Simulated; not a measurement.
# BP (F-43m): modes against uniaxial strain along [110], part 2 of 3

Aim: how do the optical modes of BP (F-43m) shift and split under this strain?

DFT PBE, scalar-relativistic, plane waves, PAW; PAW set soft_1.

So far. Step 3 (Tight relaxation): The forces vanish by symmetry and the pressure is 0.008 GPa, within the tolerances set. The cell now holds 11.76 Å³/atom.

**4. Modes at rest**

The modes at rest are the reference of the series, and the response to a field gives the dielectric tensor and the Born charges.

Input file input.yaml:

```yaml
crystal:
  lattice:
    - [0.0, 2.2741054671, 2.2741054671]
    - [2.2741054671, 0.0, 2.2741054671]
    - [2.2741054671, 2.2741054671, 0.0]
  atoms:
    - { symbol: B, position: [0.0, 0.0, 0.0] }
    - { symbol: P, position: [0.75, 0.75, 0.75] }
kpoints:
  mp_grid: { grid: [12, 12, 12] }
hamiltonian:
  xc: pbe
  pseudopotentials: { kind: paw, paw: { folder: soft_1 } }
scf:
  occupations: { method: fixed }
output:
  eigenvalues: true
phonons:
  method: dfpt
  dielectric: true
  rigid_motions: translations
```

The run is started by

```console
> dft run input.yaml --threads 4 --pin off --max-ram 10240MiB --backend cpu --events-out ev --progress --plain --runs-dir out
```

Numbers of over 12 decimals in the logs are rounded to 6 here.

Log:

```text
[...]
Crystal: 2 atoms, lattice volume = 23.521 Å³
Basis set: ecut = 420 eV, 459 PW (Γ), exchange–correlation on 48×48×48 points (8 copies of the dense FFT grid, shifted against one another)
Bands: 8, of which v1, the nominal top of the filled ones, is band 4 counted from 1 (3 counted from 0)
Symmetry: 24 space group operations
k-points: 280 of 1728 (irreducible under 4 space group operations, time reversal used)
[...]
SCF iter   1: F=—  HF=-913.143493 eV  |F-HF|=—  |Δ(HF+E_count)|=         —  Δρ=9.03e-2  dr2=2.16e0  ethr=3.10e-3  ⟨swp⟩=5.0  Hψ=16270  notcnv=0  defer=531
[...]
SCF iter   8: F=-912.448315 eV  HF=-912.448315 eV  |F-HF|=2.27e-13  |Δ(HF+E_count)|=  1.80e-10  Δρ=5.53e-8  dr2=6.76e-13  ethr=1.25e-12  ⟨swp⟩=9.4  Hψ=16542  notcnv=0
SCF 1 converged in 8 iterations: F = -912.448315 eV  dr2 = 6.76e-13
[...]
NSCF: frozen V_eff on 1 k-points
DFPT response loops at Γ: preconditioner auto → none (the input reference at scf.mixing.eps_inf says where Resta's filter doesn't serve); β = 0.50; Broyden in place of MSR1
── the response to a field inside a basis, on 12×12×12 k-points: an SCF that follows is theirs, and a resumed run solves both again ──
Bands: 5, of which v1, the nominal top of the filled ones, is band 4 counted from 1 (3 counted from 0)
k-points: 182 of 1728 (irreducible under 6 space group operations, time reversal used)
[...]
Eigensolver: Dense (182 Hₖ)
SCF iter   1: F=—  HF=-912.448326 eV  |F-HF|=—  |Δ(HF+E_count)|=         —  Δρ=9.91e-5  dr2=3.01e-7  ethr=1.00e-1
[...]
SCF iter   2: F=-912.448328 eV  HF=-912.448327 eV  |F-HF|=3.53e-7  |Δ(HF+E_count)|=   1.02e-6  Δρ=5.09e-5  dr2=8.19e-8  ethr=3.77e-9
SCF 1 converged in 2 iterations: F = -912.448328 eV  dr2 = 8.19e-8
[...]
SCF converged after 8 iterations
Free energy (F): -912.448315 eV
[...]
Internal energy: -912.448315 eV  (E = F + TS)
E sigma→0 (E₀):  -912.448315 eV
Fermi energy:    9.151895 eV
[...]
--- Band table (eV; the first three rows and the last of 280) ---
[...]
--- Phonons (Γ-DFPT): 2 representative perturbations + reference, on 280 of 1728 k-points (Σ response iterations 6) ---
  k mesh reduced under 4 symmetry operations, with k and −k counted as one. Each operation leaves every solved perturbation unchanged. A smaller set is not considered because the run solves the response to a homogeneous field
  ASR residual: 3.014e-5 → 0.000e0 eV/Å²; symmetrization residual: 1.598e-7 eV/Å²
  ASR residual per site (eV/Å²): 3.01e-5 1.63e-5
  Γ frequencies (cm⁻¹): 0.00 0.00 0.00 799.59 799.59 799.59
  ε∞ (high-frequency dielectric tensor):
        9.157483     0.000000     0.000000
        0.000000     9.157483     0.000000
        0.000000     0.000000     9.157483
  ε⁰ (static dielectric tensor: ions relaxed, cell fixed):
        9.256819     0.000000     0.000000
        0.000000     9.256819     0.000000
        0.000000     0.000000     9.256819
  ε⁰ − ε∞ (ionic part):
        0.099337    -0.000000     0.000000
       -0.000000     0.099337    -0.000000
        0.000000    -0.000000     0.099337
  softest optical mode at Γ: 799.59 cm⁻¹; the repairs (sum rule, projections) moved no ω² at Γ by more than (0.88 cm⁻¹)²
  Born effective charges Z* (e; rows j = field, columns β = displacement):
    site 0:
        -0.49323    0.00000   -0.00000
         0.00000   -0.49323   -0.00000
         0.00000    0.00000   -0.49323
    site 1:
         0.49323   -0.00000    0.00000
        -0.00000    0.49323    0.00000
        -0.00000   -0.00000    0.49323
  Z* charge neutrality: 7.401e-5 e pre-enforcement
  solved inside a basis spanned on kpoints, on 12×12×12 k-points, its susceptibility summed on 16×16×16: ε∞ is read to err by 2.6e-2, Z* by 5.4e-3 e (field_mesh: kpoints solves on kpoints); Z* is corrected for what the basis lacks
  optical modes at Γ without the LO–TO term, one row a degenerate level:
      ω (cm⁻¹)  modes    IR ((D/Å)²/amu)
        799.59      3             2.1012
  optical modes at Γ + LO–TO along q̂ = [1.0000, 0.0000, 0.0000]:
      ω (cm⁻¹)  modes    IR ((D/Å)²/amu)
        799.59      2             1.4008
        803.91      1             0.7004
  optical modes at Γ + LO–TO along q̂ = [0.0000, 1.0000, 0.0000]:
      ω (cm⁻¹)  modes    IR ((D/Å)²/amu)
        799.59      2             1.4008
        803.91      1             0.7004
  optical modes at Γ + LO–TO along q̂ = [0.0000, 0.0000, 1.0000]:
      ω (cm⁻¹)  modes    IR ((D/Å)²/amu)
        799.59      2             1.4008
        803.91      1             0.7004
```

The job ended after 9 s (4 threads of Arm Neoverse V2, shared host; peak memory 0.52 GiB).

In the SCF lines HF is the Harris–Foulkes energy and dr2 the Hartree energy of the density residual, in eV; the loop may stop once dr2 is under the threshold and the program's other checks hold. Hψ counts applications of the Hamiltonian.

Numbers from this step:

```yaml
sum_rule_residual_before_enforcement: 3.01e-5 eV/Å²
miss_of_the_charge_sum_rule: 7.40e-5 e
estimated_error_of_the_dielectric_tensor: 0.02581
estimated_error_of_the_born_charges: 0.005442 e
point_group: -43m
highest_optical_mode_at_the_zone_centre_no_lo_to_term: 799.6 cm⁻¹
lowest_optical_zone_centre_mode: 799.6 cm⁻¹
mean_high_frequency_dielectric_constant: 9.158
largest_born_charge_third_of_the_trace: -0.4932 e
mean_static_dielectric_constant: 9.257
top_of_the_zone_centre_spectrum_with_the_field: 803.9 cm⁻¹
```

Without the LO-TO term. Patterns of degenerate modes are one choice out of their space. Modes at Γ, with each element's share of the kinetic energy:

| mode | frequency (cm⁻¹) | symmetry | B % | P % |
| --- | --- | --- | --- | --- |
| 1 | 0.0 | acoustic | 26 | 74 |
| 2 | 0.0 | acoustic | 26 | 74 |
| 3 | 0.0 | acoustic | 26 | 74 |
| 4 | 799.6 | T2 | 74 | 26 |
| 5 | 799.6 | T2 | 74 | 26 |
| 6 | 799.6 | T2 | 74 | 26 |

Displacements in mode 4 (799.6 cm⁻¹), the largest set to 1:
```
B1   0.00  1.00  0.17
P2   0.00 -0.35 -0.06
```

Optical modes at the zone centre, without and with the macroscopic field of the longitudinal modes; each column is sorted by frequency, so a row need not hold one and the same mode. Modes with and without the field, by row:

```
rank among optical modes  no field (cm⁻¹)  q along (1, 0, 0) (cm⁻¹)
                       1            799.6                     799.6
                       2            799.6                     799.6
                       3            799.6                     803.9
```

Born charge (rows field, columns displacement) (e), principal values of the symmetric part by kind of site:

```csv
atom,atoms with these values,low,middle,high,mean
B1,1,-0.4932,-0.4932,-0.4932,-0.4932
P2,1,0.4932,0.4932,0.4932,0.4932
```

In full for P2:

```
0.4932 0.0000 0.0000
0.0000 0.4932 0.0000
0.0000 0.0000 0.4932
```

High-frequency dielectric tensor:

```
9.16 0.00 0.00
0.00 9.16 0.00
0.00 0.00 9.16
```

Static dielectric tensor (ions relaxed, fixed cell):

```
9.26 0.00 0.00
0.00 9.26 0.00
0.00 0.00 9.26
```

Transverse modes. Infrared lines, with heights relative to the strongest:

| position (cm⁻¹) | label | relative intensity |
| --- | --- | --- |
| 800 | T2 | 100 |

Before it was imposed, the acoustic sum rule was missed by 3.0e-5 eV/Å² and the charge sum rule by 7.4e-5 e. Small misses are needed for a sound result but don't prove that mesh and cutoff are converged. The lowest optical mode is real, 800 cm⁻¹.

**5. A member of the series: uniaxial strain of +4 % along [110]**

The cell takes a uniaxial strain of +4 % along [110]. The strained length and the angles are held, while the rest of the cell and the atoms relax.

Input file input.yaml:

```yaml
crystal:
  lattice:
    - [0.0460201619, 2.3190495239, 2.2595869247]
    - [2.3190495239, 0.0460201619, 2.2595869247]
    - [2.3650696859, 2.3650696859, 1.0e-10]
  atoms:
    - { symbol: B, position: [-0.0011503243, -0.0011503243, 0.0011503243] }
    - { symbol: P, position: [0.7511503243, 0.7511503243, 0.7488496757] }
  conventional_axes: [[0, 0, 1], [1, -1, 0], [1, 1, -1]]
kpoints:
  mp_grid: { grid: [12, 12, 12] }
hamiltonian:
  xc: pbe
  pseudopotentials: { kind: paw, paw: { folder: soft_1 } }
scf:
  occupations: { method: gaussian, width: 0.02 }
output:
  forces: true
  stress: true
  eigenvalues: true
relax:
  adjacent_minimum: "off"
  f_tol: 0.001
  max_steps: 60
  cell: { stress_tol: 0.01, fix: [a, angles] }
```

Log:

```text
[...]
Crystal: 2 atoms, lattice volume = 24.295 Å³
Basis set: ecut = 420 eV, 487 PW (Γ), exchange–correlation on 48×48×48 points (8 copies of the dense FFT grid, shifted against one another)
Bands: 8, of which v1, the nominal top of the filled ones, is band 4 counted from 1 (3 counted from 0)
Symmetry: 4 space group operations
[...]
k-points: 280 of 1728 (time reversal used)
[...]
--- Band table (eV; the first three rows and the last of 280) ---
[...]
--- Relaxed structure (4 steps of the walk, 4 accepted, 1 SCFs on fresh bases) ---
[...]
cell:  # Å, volume = 24.2389 Å³
    - [0.046163, 2.318906, 2.254696]
    - [2.318906, 0.046163, 2.254696]
    - [2.3650696859, 2.3650696859, 1.0233405630379328e-10]
  atoms:
    - { symbol: B, position: [-0.00149011, -0.00149011, 0.00149011] }
    - { symbol: P, position: [0.751490, 0.751490, 0.748510] }
[key lines of the parts left out:]
SCF converged after 5 iterations
Free energy (F): -912.407737 eV
Fermi energy:    9.288741 eV
P = ⅓ Tr σ = -4.4636 GPa (-44.636 kbar)
```

The job ended after 7.9 s (4 threads; peak memory 0.39 GiB).

Relaxation path:

| step | energy less that of the first step (eV) | largest force component (eV/Å) | pressure (GPa) | volume (Å³) |
| --- | --- | --- | --- | --- |
| 1 | 0.0000 | 0.0497 | -4.77 | 24.29 |
| 2 | -0.0002 | 0.0226 | -4.50 | 24.25 |
| 3 | -0.0002 | 0.0002 | -4.42 | 24.23 |
| 4 | -0.0002 | 0.0004 | -4.46 | 24.24 |
| 5* | -0.0002 | 0.0004 | -4.46 | 24.24 |

Relaxation steps marked * repeat the geometry before them on a plane-wave basis chosen anew for their cell, so energy and pressure can jump there.

The run keeps the 4 symmetry operations that it works with, so distortions that break them were not tested.

```
conventional cell, symmetrised  before  after  change
                         a (Å)   3.215  3.214  -0.0 %
                         b (Å)   3.345  3.345  +0.0 %
                         c (Å)   4.519  4.509  -0.2 %
              volume (Å³/atom)   12.15  12.12  -0.2 %
```

Final coordinates:

```xyz
2
Lattice="0.0462 2.3189 2.2547 2.3189 0.0462 2.2547 2.3651 2.3651 0.0000" Properties=species:S:1:pos:R:3 pbc="T T T"
B     0.0000    0.0000   -0.0067
P     3.5476    3.5476    3.3888
```

Numbers from this step:

* pressure: -4.464 GPa
* gap on the k-mesh: 0.7678 eV
* volume per atom: 12.12 Å³

The largest force component left is 0.43 meV/Å.

**6. Modes of this member: uniaxial strain of +4 % along [110]**

The zone-centre modes follow for uniaxial strain of +4 % along [110].

input.yaml, the sections that differ from step 5:

```yaml
crystal:
  lattice:
    - [0.0461632068, 2.318906479, 2.2546955855]
    - [2.318906479, 0.0461632068, 2.2546955855]
    - [2.3650696859, 2.3650696859, 1.0e-10]
  atoms:
    - { symbol: B, position: [-0.0014901073, -0.0014901073, 0.0014901073] }
    - { symbol: P, position: [0.7514901073, 0.7514901073, 0.7485098927] }
scf:
  occupations: { method: fixed }
output:
  eigenvalues: true
phonons:
  method: dfpt
# kpoints, hamiltonian: as in step 5
# relax: removed
```

Log:

```text
zone centre: on kpoints.mp_grid the ground state, and the responses unless they are solved on pairs of k-points, stand on 476 of the mesh's 1728 k-points, reduced under 2 symmetry operations, with k and −k counted as one. Each operation leaves every solved displacement unchanged or reverses it
[...]
Crystal: 2 atoms, lattice volume = 24.239 Å³
Basis set: ecut = 420 eV, 487 PW (Γ), exchange–correlation on 48×48×48 points (8 copies of the dense FFT grid, shifted against one another)
Bands: 8, of which v1, the nominal top of the filled ones, is band 4 counted from 1 (3 counted from 0)
Symmetry: 4 space group operations
k-points: 476 of 1728 (irreducible under 2 space group operations, time reversal used)
[...]
SCF iter   1: F=—  HF=-913.045546 eV  |F-HF|=—  |Δ(HF+E_count)|=         —  Δρ=8.58e-2  dr2=2.02e0  ethr=3.10e-3  ⟨swp⟩=5.1  Hψ=27677  notcnv=0  defer=921
[...]
SCF iter   8: F=-912.407737 eV  HF=-912.407737 eV  |F-HF|=2.65e-11  |Δ(HF+E_count)|=  1.47e-10  Δρ=4.67e-7  dr2=2.82e-11  ethr=1.25e-12  ⟨swp⟩=9.9  Hψ=28844  notcnv=0
SCF 1 converged in 8 iterations: F = -912.407737 eV  dr2 = 2.82e-11
[...]
SCF converged after 8 iterations
Free energy (F): -912.407737 eV
[...]
Internal energy: -912.407737 eV  (E = F + TS)
E sigma→0 (E₀):  -912.407737 eV
Fermi energy:    8.904815 eV
[...]
--- Band table (eV; the first three rows and the last of 476) ---
[...]
ASR residual: 1.808e-4 → 0.000e0 eV/Å²; symmetrization residual: 3.929e-7 eV/Å²
  ASR residual per site (eV/Å²): 1.81e-4 2.59e-5
  Γ frequencies (cm⁻¹): 0.00 0.00 0.00 746.36 778.19 798.15
  non-analytic LO–TO correction: not included (Born effective charges unavailable; polar crystals: no LO–TO splitting at Γ)
```

The job ended after 7.7 s (4 threads; peak memory 0.52 GiB; 28 s of CPU time).

Numbers from this step:

```
sum-rule residual before enforcement                    : 1.81e-4 eV/Å²
point group                                             : mm2
highest optical mode at the zone centre (no LO-TO term) : 798.1 cm⁻¹
lowest optical zone-centre mode                         : 746.4 cm⁻¹
```

Without the LO-TO term. Patterns of degenerate modes are one choice out of their space. The modes at Γ (shares of kinetic energy by element, %):

| mode | frequency (cm⁻¹) | symmetry | B % | P % |
| --- | --- | --- | --- | --- |
| 1 | 0.0 | acoustic | 26 | 74 |
| 2 | 0.0 | acoustic | 26 | 74 |
| 3 | 0.0 | acoustic | 26 | 74 |
| 4 | 746.4 | B2 | 74 | 26 |
| 5 | 778.2 | A1 | 74 | 26 |
| 6 | 798.1 | B1 | 74 | 26 |

Displacements in mode 4 (746.4 cm⁻¹), the largest set to 1:
```
B1   1.00  1.00  0.00
P2  -0.35 -0.35  0.00
```

Displacements in mode 6 (798.1 cm⁻¹), the largest set to 1:
```
B1  -1.00  1.00  0.00
P2   0.35 -0.35  0.00
```

Without the LO-TO term the lowest optical mode is real, 746 cm⁻¹, and the highest lies at 798.1 cm⁻¹.

**7. A member of the series: uniaxial strain of -4 % along [110]**

The cell takes a uniaxial strain of -4 % along [110]. The strained length and the angles are held, while the rest of the cell and the atoms relax.

Input file input.yaml:

```yaml
crystal:
  lattice:
    - [-0.0460241526, 2.229165401, 2.288572509]
    - [2.229165401, -0.0460241526, 2.288572509]
    - [2.1831412483, 2.1831412483, 0.0]
  atoms:
    - { symbol: B, position: [0.0013628009, 0.0013628009, -0.0013628009] }
    - { symbol: P, position: [0.7486371991, 0.7486371991, 0.7513628009] }
  conventional_axes: [[0, 0, 1], [1, -1, 0], [1, 1, -1]]
kpoints:
  mp_grid: { grid: [12, 12, 12] }
hamiltonian:
  xc: pbe
  pseudopotentials: { kind: paw, paw: { folder: soft_1 } }
scf:
  occupations: { method: gaussian, width: 0.02 }
output:
  forces: true
  stress: true
  eigenvalues: true
relax:
  adjacent_minimum: "off"
  f_tol: 0.001
  max_steps: 60
  cell: { stress_tol: 0.01, fix: [a, angles] }
```

Log:

```text
[...]
Crystal: 2 atoms, lattice volume = 22.735 Å³
Basis set: ecut = 420 eV, 443 PW (Γ), exchange–correlation on 48×48×48 points (8 copies of the dense FFT grid, shifted against one another)
Bands: 8, of which v1, the nominal top of the filled ones, is band 4 counted from 1 (3 counted from 0)
Symmetry: 4 space group operations
[...]
k-points: 280 of 1728 (time reversal used)
[...]
--- Band table (eV; the first three rows and the last of 280) ---
[...]
--- Relaxed structure (5 steps of the walk, 5 accepted, 1 SCFs on fresh bases) ---
[...]
cell:  # Å, volume = 22.7857 Å³
    - [-0.046220, 2.229362, 2.293288]
    - [2.229362, -0.046220, 2.293288]
    - [2.1831412483, 2.1831412483, -4.769660013389093e-11]
  atoms:
    - { symbol: B, position: [0.00186681, 0.00186681, -0.00186681] }
    - { symbol: P, position: [0.748133, 0.748133, 0.751867] }
[key lines of the parts left out:]
SCF converged after 5 iterations
Free energy (F): -912.400529 eV
Fermi energy:    10.295139 eV
P = ⅓ Tr σ = 5.5896 GPa (55.896 kbar)
```

Run time: 8.9 s. Hardware: 4 threads; peak memory 0.38 GiB; 34 s of CPU time.

The steps of the relaxation:

| step | energy less that of the first step (eV) | largest force component (eV/Å) | pressure (GPa) | volume (Å³) |
| --- | --- | --- | --- | --- |
| 1 | 0.0000 | 0.0954 | 6.04 | 22.73 |
| 2 | -0.0003 | 0.0492 | 5.71 | 22.77 |
| 3 | -0.0003 | 0.0004 | 5.56 | 22.79 |
| 4 | -0.0003 | 0.0001 | 5.59 | 22.79 |
| 5 | -0.0003 | 0.0000 | 5.59 | 22.79 |
| 6* | -0.0003 | 0.0000 | 5.59 | 22.79 |

Relaxation steps marked * repeat the geometry before them on a plane-wave basis chosen anew for their cell, so energy and pressure can jump there.

The run keeps the 4 symmetry operations that it works with, so distortions that break them were not tested.

| conventional cell, symmetrised | before | after | change |
| --- | --- | --- | --- |
| a (Å) | 3.087 | 3.087 | -0.0 % |
| b (Å) | 3.218 | 3.218 | +0.0 % |
| c (Å) | 4.577 | 4.587 | +0.2 % |
| volume (Å³/atom) | 11.37 | 11.39 | +0.2 % |

Final coordinates:

```cif
data_structure
_symmetry_space_group_name_H-M 'P 1'
_symmetry_Int_Tables_number 1
_cell_length_a 3.1987
_cell_length_b 3.1987
_cell_length_c 3.0874
_cell_angle_alpha 61.144
_cell_angle_beta 61.144
_cell_angle_gamma 60.404
_cell_volume 22.79
loop_
_atom_site_label
_atom_site_type_symbol
_atom_site_fract_x
_atom_site_fract_y
_atom_site_fract_z
_atom_site_occupancy
B1 B 0.00187 0.00187 0.99813 1
P2 P 0.74813 0.74813 0.75187 1
```

Numbers from this step:

```
pressure          : 5.590 GPa
gap on the k-mesh : 0.7611 eV
volume per atom   : 11.39 Å³
```

The largest force component left is 0.031 meV/Å.

[end of part 2 of 3]

[Logs are printed without paths, hosts, clocks, repeated set-up lines and the standing remarks that a program may print on its own settings, such as how far it seeks lower states.]

[Hosts, paths, dates, database ids (printed as entryN), source tags and the programs' standing remarks are cut or masked in the printed files.]
